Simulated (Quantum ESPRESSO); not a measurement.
**MgO (Periclase): the gap against the share of exact exchange**

Aim: the gap of MgO (Periclase) for a series of mixing parameters, and the slope.

Calculated with Quantum ESPRESSO 7.5; DFT PBE, scalar-relativistic, plane waves, PseudoDojo norm-conserving pseudopotentials, table sr-pbe-0.4.1-standard, in the first sound run; inputs show where later runs differ.

The database entry behind the starting cell differs from later determinations by our own check (about 0.1 % long), so it need not match the best structure at ambient conditions.

## (1) The starting structure

It takes space group Fm-3m (No. 225, cubic). The conventional cell has a = 4.217 Å, b = 4.217 Å, c = 4.217 Å, α = 90.00°, β = 90.00°, γ = 90.00°. Mg has 6 O at 2.11 Å nearest. Nearest to O lie 6 Mg at 2.11 Å. Farther neighbours and most contacts between anions are not listed.

## (2) Ground state

The semilocal ground state, on a finer mesh, as the point of departure.

scf.in

```
&CONTROL
  calculation = 'scf'
  prefix      = 'x'
  outdir      = './tmp'
  pseudo_dir  = './pseudo'
  tprnfor     = .true.
  tstress     = .true.
/
&SYSTEM
  ibrav       = 0
  nat         = 2
  ntyp        = 2
  ecutwfc     = 84.0
  occupations = 'fixed'
  nbnd        = 10
/
&ELECTRONS
  conv_thr         = 1.0d-12
  mixing_beta      = 0.7
  electron_maxstep = 100
/
ATOMIC_SPECIES
 Mg     24.3050  Mg.upf
 O      15.9990  O.upf
CELL_PARAMETERS angstrom
     0.000000000    2.108500000    2.108500000
     2.108500000    0.000000000    2.108500000
     2.108500000    2.108500000    0.000000000
ATOMIC_POSITIONS crystal
 Mg     0.000000000   0.000000000   0.000000000
 O      0.500000000   0.500000000   0.500000000
K_POINTS automatic
 10 10 10 0 0 0
```

On the command line:

```bash
OMP_NUM_THREADS=1 mpirun -n 8 pw.x -nk 8 -in scf.in > scf.out
```

Output:

```text
Program PWSCF v.7.5

     This program is part of the open-source Quantum ESPRESSO suite
     for quantum simulation of materials; please cite
         "P. Giannozzi et al., J. Phys.:Condens. Matter 21 395502 (2009);
         "P. Giannozzi et al., J. Phys.:Condens. Matter 29 465901 (2017);
         "P. Giannozzi et al., J. Chem. Phys. 152 154105 (2020);
     in publications or presentations arising from this work. More details at

     Message from routine setup:
     using ibrav=0 with symmetry is DISCOURAGED, use correct ibrav instead

     G-vector sticks info
     --------------------
     sticks:   dense  smooth     PW     G-vecs:    dense   smooth      PW
     Sum         745     745    223                13323    13323    2229

     Using Slab Decomposition

     bravais-lattice index     =            0
     lattice parameter (alat)  =       5.6349  a.u.
     unit-cell volume          =     126.5166 (a.u.)^3
     number of atoms/cell      =            2
     number of atomic types    =            2
     number of electrons       =        16.00
     number of Kohn-Sham states=           10
     kinetic-energy cutoff     =      84.0000  Ry
     charge density cutoff     =     336.0000  Ry
     scf convergence threshold =      1.0E-12
     mixing beta               =       0.7000
     number of iterations used =            8  plain     mixing
     Exchange-correlation= PBE
                           (   1   4   3   4   0   0   0)

     celldm(1)=   5.634916  celldm(2)=   0.000000  celldm(3)=   0.000000
     celldm(4)=   0.000000  celldm(5)=   0.000000  celldm(6)=   0.000000

     crystal axes: (cart. coord. in units of alat)
               a(1) = (   0.000000   0.707107   0.707107 )
               a(2) = (   0.707107   0.000000   0.707107 )
               a(3) = (   0.707107   0.707107   0.000000 )

     reciprocal axes: (cart. coord. in units 2 pi/alat)
               b(1) = ( -0.707107  0.707107  0.707107 )
               b(2) = (  0.707107 -0.707107  0.707107 )
               b(3) = (  0.707107  0.707107 -0.707107 )

     PseudoPot. # 1 for Mg read from file:
     ./pseudo/Mg.upf
     Pseudo is Norm-conserving, Zval = 10.0
     Using radial grid of 1510 points,  4 beta functions with:
                l(1) =   0
                l(2) =   0
                l(3) =   1
                l(4) =   1

     PseudoPot. # 2 for O  read from file:
     ./pseudo/O.upf
     Pseudo is Norm-conserving + core correction, Zval =  6.0
     Using radial grid of  936 points,  5 beta functions with:
                l(1) =   0
                l(2) =   0
                l(3) =   1
                l(4) =   1
                l(5) =   2

     atomic species   valence    mass     pseudopotential
     Mg               10.00    24.30500     Mg( 1.00)
     O                 6.00    15.99900     O ( 1.00)

     48 Sym. Ops., with inversion, found

   Cartesian axes

     site n.     atom                  positions (alat units)
         1        Mg     tau(   1) = (   0.0000000   0.0000000   0.0000000  )
         2        O      tau(   2) = (   0.7071068   0.7071068   0.7071068  )

     number of k points=    47
                       cart. coord. in units 2pi/alat
        k(    1) = (   0.0000000   0.0000000   0.0000000), wk =   0.0020000
        k(    2) = (   0.0707107   0.0707107  -0.0707107), wk =   0.0160000
        k(    3) = (   0.1414214   0.1414214  -0.1414214), wk =   0.0160000
        k(    4) = (   0.2121320   0.2121320  -0.2121320), wk =   0.0160000
        k(    5) = (   0.2828427   0.2828427  -0.2828427), wk =   0.0160000
        k(    6) = (  -0.3535534  -0.3535534   0.3535534), wk =   0.0080000
        k(    7) = (   0.1414214  -0.0000000   0.0000000), wk =   0.0120000
        k(    8) = (   0.2121320   0.0707107  -0.0707107), wk =   0.0480000
        k(    9) = (   0.2828427   0.1414214  -0.1414214), wk =   0.0480000
        k(   10) = (   0.3535534   0.2121320  -0.2121320), wk =   0.0480000
        k(   11) = (  -0.2828427  -0.4242641   0.4242641), wk =   0.0480000
        k(   12) = (  -0.2121320  -0.3535534   0.3535534), wk =   0.0480000
        k(   13) = (  -0.1414214  -0.2828427   0.2828427), wk =   0.0480000
        k(   14) = (  -0.0707107  -0.2121320   0.2121320), wk =   0.0480000
        k(   15) = (   0.0000000  -0.1414214   0.1414214), wk =   0.0240000
        k(   16) = (   0.2828427  -0.0000000   0.0000000), wk =   0.0120000
[...]
k(   40) = (   0.0000000  -0.2828427   0.4242641), wk =   0.0480000
        k(   41) = (  -0.1414214  -0.5656854   0.7071068), wk =   0.0480000
        k(   42) = (  -0.0707107  -0.4949747   0.6363961), wk =   0.0960000
        k(   43) = (   0.0000000  -0.4242641   0.5656854), wk =   0.0480000
        k(   44) = (  -0.7071068   0.1414214   0.0000000), wk =   0.0240000
        k(   45) = (  -0.1414214  -0.4242641   0.7071068), wk =   0.0480000
        k(   46) = (  -0.0707107  -0.3535534   0.6363961), wk =   0.0480000
        k(   47) = (  -0.7071068   0.2828427   0.0000000), wk =   0.0240000

     Dense  grid:    13323 G-vectors     FFT dimensions: (  36,  36,  36)

     Initial potential from superposition of free atoms

     starting charge      15.9992, renormalised to      16.0000
     Starting wfcs are    9 randomized atomic wfcs +    1 random wfcs

     per-process dynamical memory:    14.0 Mb

     Self-consistent Calculation

     iteration #  1     ecut=    84.00 Ry     beta= 0.70
     Davidson diagonalization with overlap
     ethr =  1.00E-02,  avg # of iterations =  4.0

     total energy              =    -151.93371537 Ry
     estimated scf accuracy    <       0.39154938 Ry

     iteration #  2     ecut=    84.00 Ry     beta= 0.70
     Davidson diagonalization with overlap
     ethr =  2.45E-03,  avg # of iterations =  2.3

     total energy              =    -152.04057330 Ry
     estimated scf accuracy    <       0.33045861 Ry

     iteration #  3     ecut=    84.00 Ry     beta= 0.70
     Davidson diagonalization with overlap
     ethr =  2.07E-03,  avg # of iterations =  2.1

     total energy              =    -152.10189039 Ry
     estimated scf accuracy    <       0.00150874 Ry

     iteration #  4     ecut=    84.00 Ry     beta= 0.70
     Davidson diagonalization with overlap
     ethr =  9.43E-06,  avg # of iterations =  3.3

     total energy              =    -152.10211722 Ry
     estimated scf accuracy    <       0.00045369 Ry

     iteration #  5     ecut=    84.00 Ry     beta= 0.70
     Davidson diagonalization with overlap
     ethr =  2.84E-06,  avg # of iterations =  2.0

     total energy              =    -152.10216787 Ry
[...]
Davidson diagonalization with overlap
     ethr =  1.09E-13,  avg # of iterations =  1.3

     total energy              =    -152.10217194 Ry
     estimated scf accuracy    <          1.7E-11 Ry

     iteration # 12     ecut=    84.00 Ry     beta= 0.70
     Davidson diagonalization with overlap
     ethr =  1.07E-13,  avg # of iterations =  2.0

     total energy              =    -152.10217194 Ry
     estimated scf accuracy    <          1.7E-12 Ry

     iteration # 13     ecut=    84.00 Ry     beta= 0.70
     Davidson diagonalization with overlap
     ethr =  1.00E-13,  avg # of iterations =  1.0

     total energy              =    -152.10217194 Ry
     estimated scf accuracy    <          1.7E-12 Ry

     iteration # 14     ecut=    84.00 Ry     beta= 0.70
     Davidson diagonalization with overlap
     ethr =  1.00E-13,  avg # of iterations =  1.0

     End of self-consistent calculation

          k = 0.0000 0.0000 0.0000 (  1639 PWs)   bands (ev):

   -64.3572 -31.1100 -31.1100 -31.1100  -9.1596   8.0108   8.0108   8.0108
    12.7441  23.9490

          k = 0.0707 0.0707-0.0707 (  1648 PWs)   bands (ev):

   -64.3564 -31.1181 -31.1108 -31.1108  -9.0515   7.3670   7.9454   7.9454
    13.3672  22.6577

          k = 0.1414 0.1414-0.1414 (  1654 PWs)   bands (ev):

   -64.3543 -31.1392 -31.1129 -31.1129  -8.7546   6.0595   7.7794   7.7794
    14.5587  21.1064

          k = 0.2121 0.2121-0.2121 (  1637 PWs)   bands (ev):

   -64.3516 -31.1652 -31.1156 -31.1156  -8.3549   4.7498   7.5840   7.5840
    15.5017  20.3777

          k = 0.2828 0.2828-0.2828 (  1646 PWs)   bands (ev):

   -64.3495 -31.1860 -31.1178 -31.1178  -7.9979   3.7924   7.4328   7.4328
    15.8694  20.4298

          k =-0.3536-0.3536 0.3536 (  1676 PWs)   bands (ev):

   -64.3487 -31.1940 -31.1186 -31.1186  -7.8517   3.4380   7.3766   7.3766
    15.9226  20.5833

          k = 0.1414-0.0000 0.0000 (  1643 PWs)   bands (ev):

   -64.3561 -31.1176 -31.1126 -31.1126  -9.0167   7.3016   7.8606   7.8606
    13.5682  22.2981

          k = 0.2121 0.0707-0.0707 (  1647 PWs)   bands (ev):

   -64.3544 -31.1331 -31.1156 -31.1141  -8.7863   6.3401   7.6828   7.7081
    14.5651  21.0284

          k = 0.2828 0.1414-0.1414 (  1636 PWs)   bands (ev):

   -64.3520 -31.1567 -31.1186 -31.1167  -8.4244   5.1412   7.4727   7.4867
    15.6402  20.1950

          k = 0.3536 0.2121-0.2121 (  1639 PWs)   bands (ev):

   -64.3497 -31.1784 -31.1204 -31.1202  -8.0536   4.1382   7.2213   7.3449
    16.2336  20.1683

          k =-0.2828-0.4243 0.4243 (  1653 PWs)   bands (ev):

   -64.3484 -31.1901 -31.1232 -31.1205  -7.8337   3.6128   7.0465   7.3038
    16.3778  20.4598

          k =-0.2121-0.3536 0.3536 (  1648 PWs)   bands (ev):

   -64.3487 -31.1875 -31.1244 -31.1186  -7.8806   3.7262   7.0061   7.3764
    16.3700  20.4083

          k =-0.1414-0.2828 0.2828 (  1644 PWs)   bands (ev):

   -64.3504 -31.1717 -31.1234 -31.1156  -8.1680   4.4391   7.1179   7.5403
    16.1179  20.1741

          k =-0.0707-0.2121 0.2121 (  1645 PWs)   bands (ev):

   -64.3529 -31.1489 -31.1202 -31.1127  -8.5526   5.5290   7.3621   7.7397
    15.3072  20.5017

          k = 0.0000-0.1414 0.1414 (  1649 PWs)   bands (ev):

   -64.3551 -31.1283 -31.1154 -31.1108  -8.8815   6.6559   7.6843   7.8977
    14.1616  21.5640

          k = 0.2828-0.0000 0.0000 (  1632 PWs)   bands (ev):

   -64.3533 -31.1367 -31.1196 -31.1196  -8.6386   6.0113   7.4949   7.4949
    15.2129  20.1587

          k = 0.3536 0.0707-0.0707 (  1647 PWs)   bands (ev):

[...]
k = 0.4243 0.1414-0.1414 (  1644 PWs)   bands (ev):

[...]
k =-0.2121-0.4950 0.4950 (  1645 PWs)   bands (ev):

[...]
k =-0.1414-0.4243 0.4243 (  1631 PWs)   bands (ev):

[...]
k =-0.0707-0.3536 0.3536 (  1645 PWs)   bands (ev):

[...]
k = 0.0000-0.2828 0.2828 (  1652 PWs)   bands (ev):

[...]
k = 0.4243 0.0000-0.0000 (  1652 PWs)   bands (ev):

[...]
k = 0.4950 0.0707-0.0707 (  1649 PWs)   bands (ev):

[...]
k =-0.1414-0.5657 0.5657 (  1649 PWs)   bands (ev):

[...]
k =-0.0707-0.4950 0.4950 (  1652 PWs)   bands (ev):

[...]
k =-0.0000-0.4243 0.4243 (  1642 PWs)   bands (ev):

[...]
k = 0.5657-0.0000 0.0000 (  1652 PWs)   bands (ev):

[...]
k =-0.0707-0.6364 0.6364 (  1646 PWs)   bands (ev):

[...]
k = 0.0000-0.5657 0.5657 (  1650 PWs)   bands (ev):

[...]
k =-0.7071 0.0000 0.0000 (  1660 PWs)   bands (ev):

[...]
k = 0.2828 0.1414 0.0000 (  1648 PWs)   bands (ev):

[...]
k = 0.3536 0.2121-0.0707 (  1636 PWs)   bands (ev):

[...]
k =-0.2828-0.4243 0.5657 (  1643 PWs)   bands (ev):

[...]
k =-0.2121-0.3536 0.4950 (  1642 PWs)   bands (ev):

[...]
k = 0.4243 0.1414-0.0000 (  1651 PWs)   bands (ev):

[...]
k =-0.2121-0.4950 0.6364 (  1650 PWs)   bands (ev):

[...]
k =-0.1414-0.4243 0.5657 (  1643 PWs)   bands (ev):

[...]
k =-0.0707-0.3536 0.4950 (  1641 PWs)   bands (ev):

[...]
k = 0.0000-0.2828 0.4243 (  1646 PWs)   bands (ev):

   -64.3485 -31.1691 -31.1414 -31.1216  -7.9068   4.5441   6.1003   7.2215
    17.7015  19.5552

          k =-0.1414-0.5657 0.7071 (  1658 PWs)   bands (ev):

   -64.3469 -31.1738 -31.1393 -31.1347  -7.7387   4.3033   6.4438   6.7095
    18.0825  18.2990

          k =-0.0707-0.4950 0.6364 (  1647 PWs)   bands (ev):

   -64.3462 -31.1719 -31.1486 -31.1353  -7.6175   4.4279   5.7913   6.6363
    18.3302  19.3226

          k = 0.0000-0.4243 0.5657 (  1649 PWs)   bands (ev):

   -64.3463 -31.1626 -31.1613 -31.1316  -7.6064   4.8970   5.0243   6.7713
    18.6687  20.1566

          k =-0.7071 0.1414 0.0000 (  1644 PWs)   bands (ev):

   -64.3459 -31.1771 -31.1422 -31.1388  -7.6072   4.1771   6.3198   6.5325
    17.8046  18.5673

          k =-0.1414-0.4243 0.7071 (  1634 PWs)   bands (ev):

   -64.3466 -31.1692 -31.1497 -31.1329  -7.6597   4.5668   5.6726   6.6514
    19.0633  19.1930

          k =-0.0707-0.3536 0.6364 (  1642 PWs)   bands (ev):

   -64.3462 -31.1653 -31.1557 -31.1356  -7.5950   4.8086   5.2805   6.5075
    19.2146  19.7855

          k =-0.7071 0.2828 0.0000 (  1640 PWs)   bands (ev):

   -64.3459 -31.1663 -31.1529 -31.1399  -7.5722   4.7224   5.5200   6.3021
    19.0530  19.8425

     highest occupied, lowest unoccupied level (ev):     8.0108   12.7441

!    total energy              =    -152.10217194 Ry
     estimated scf accuracy    <          8.6E-13 Ry

     The total energy is the sum of the following terms:
     one-electron contribution =     -74.52950351 Ry
     hartree contribution      =      41.57522023 Ry
     xc contribution           =     -24.49215416 Ry
     ewald contribution        =     -94.65573450 Ry

     convergence has been achieved in  14 iterations

     Forces acting on atoms (cartesian axes, Ry/au):

     atom    1 type  1   force =    -0.00000000   -0.00000000    0.00000000
     atom    2 type  2   force =    -0.00000000    0.00000000    0.00000000

     Total force =     0.000000     Total SCF correction =     0.000000

     Computing stress (Cartesian axis) and pressure

          total   stress  (Ry/bohr**3)                   (kbar)     P=       39.46
   0.00026826   0.00000000   0.00000000           39.46        0.00        0.00
   0.00000000   0.00026826   0.00000000            0.00       39.46        0.00
   0.00000000   0.00000000   0.00026826            0.00        0.00       39.46

     Writing all to output data dir ./tmp/x.save/ :
     XML data file, charge density, pseudopotentials, collected wavefunctions

   JOB DONE.
```

The job ended after 2.8 s (8 MPI ranks of Arm Neoverse V2, shared host; peak memory 0.08 GiB).

This step gave:

* free energy: -2069.4555 eV
* energy per atom: -1034.7277 eV
* volume per atom: 9.374 Å³
* pressure: 3.946 GPa
* gap on the ground-state mesh: 4.733 eV

At this level the gap is 4.73 eV on the k-mesh of the self-consistent run, which can miss the band edges.

[end of part 1 of 3]

[Launcher and loader lines and one remark on files are left out of these logs.]

[Logs are printed without paths, hosts, clocks, repeated set-up lines and the standing remarks that a program may print on its own settings, such as how far it seeks lower states.]

[Hosts, paths, dates, database ids (printed as entryN), source tags and the programs' standing remarks are cut or masked in the printed files.]
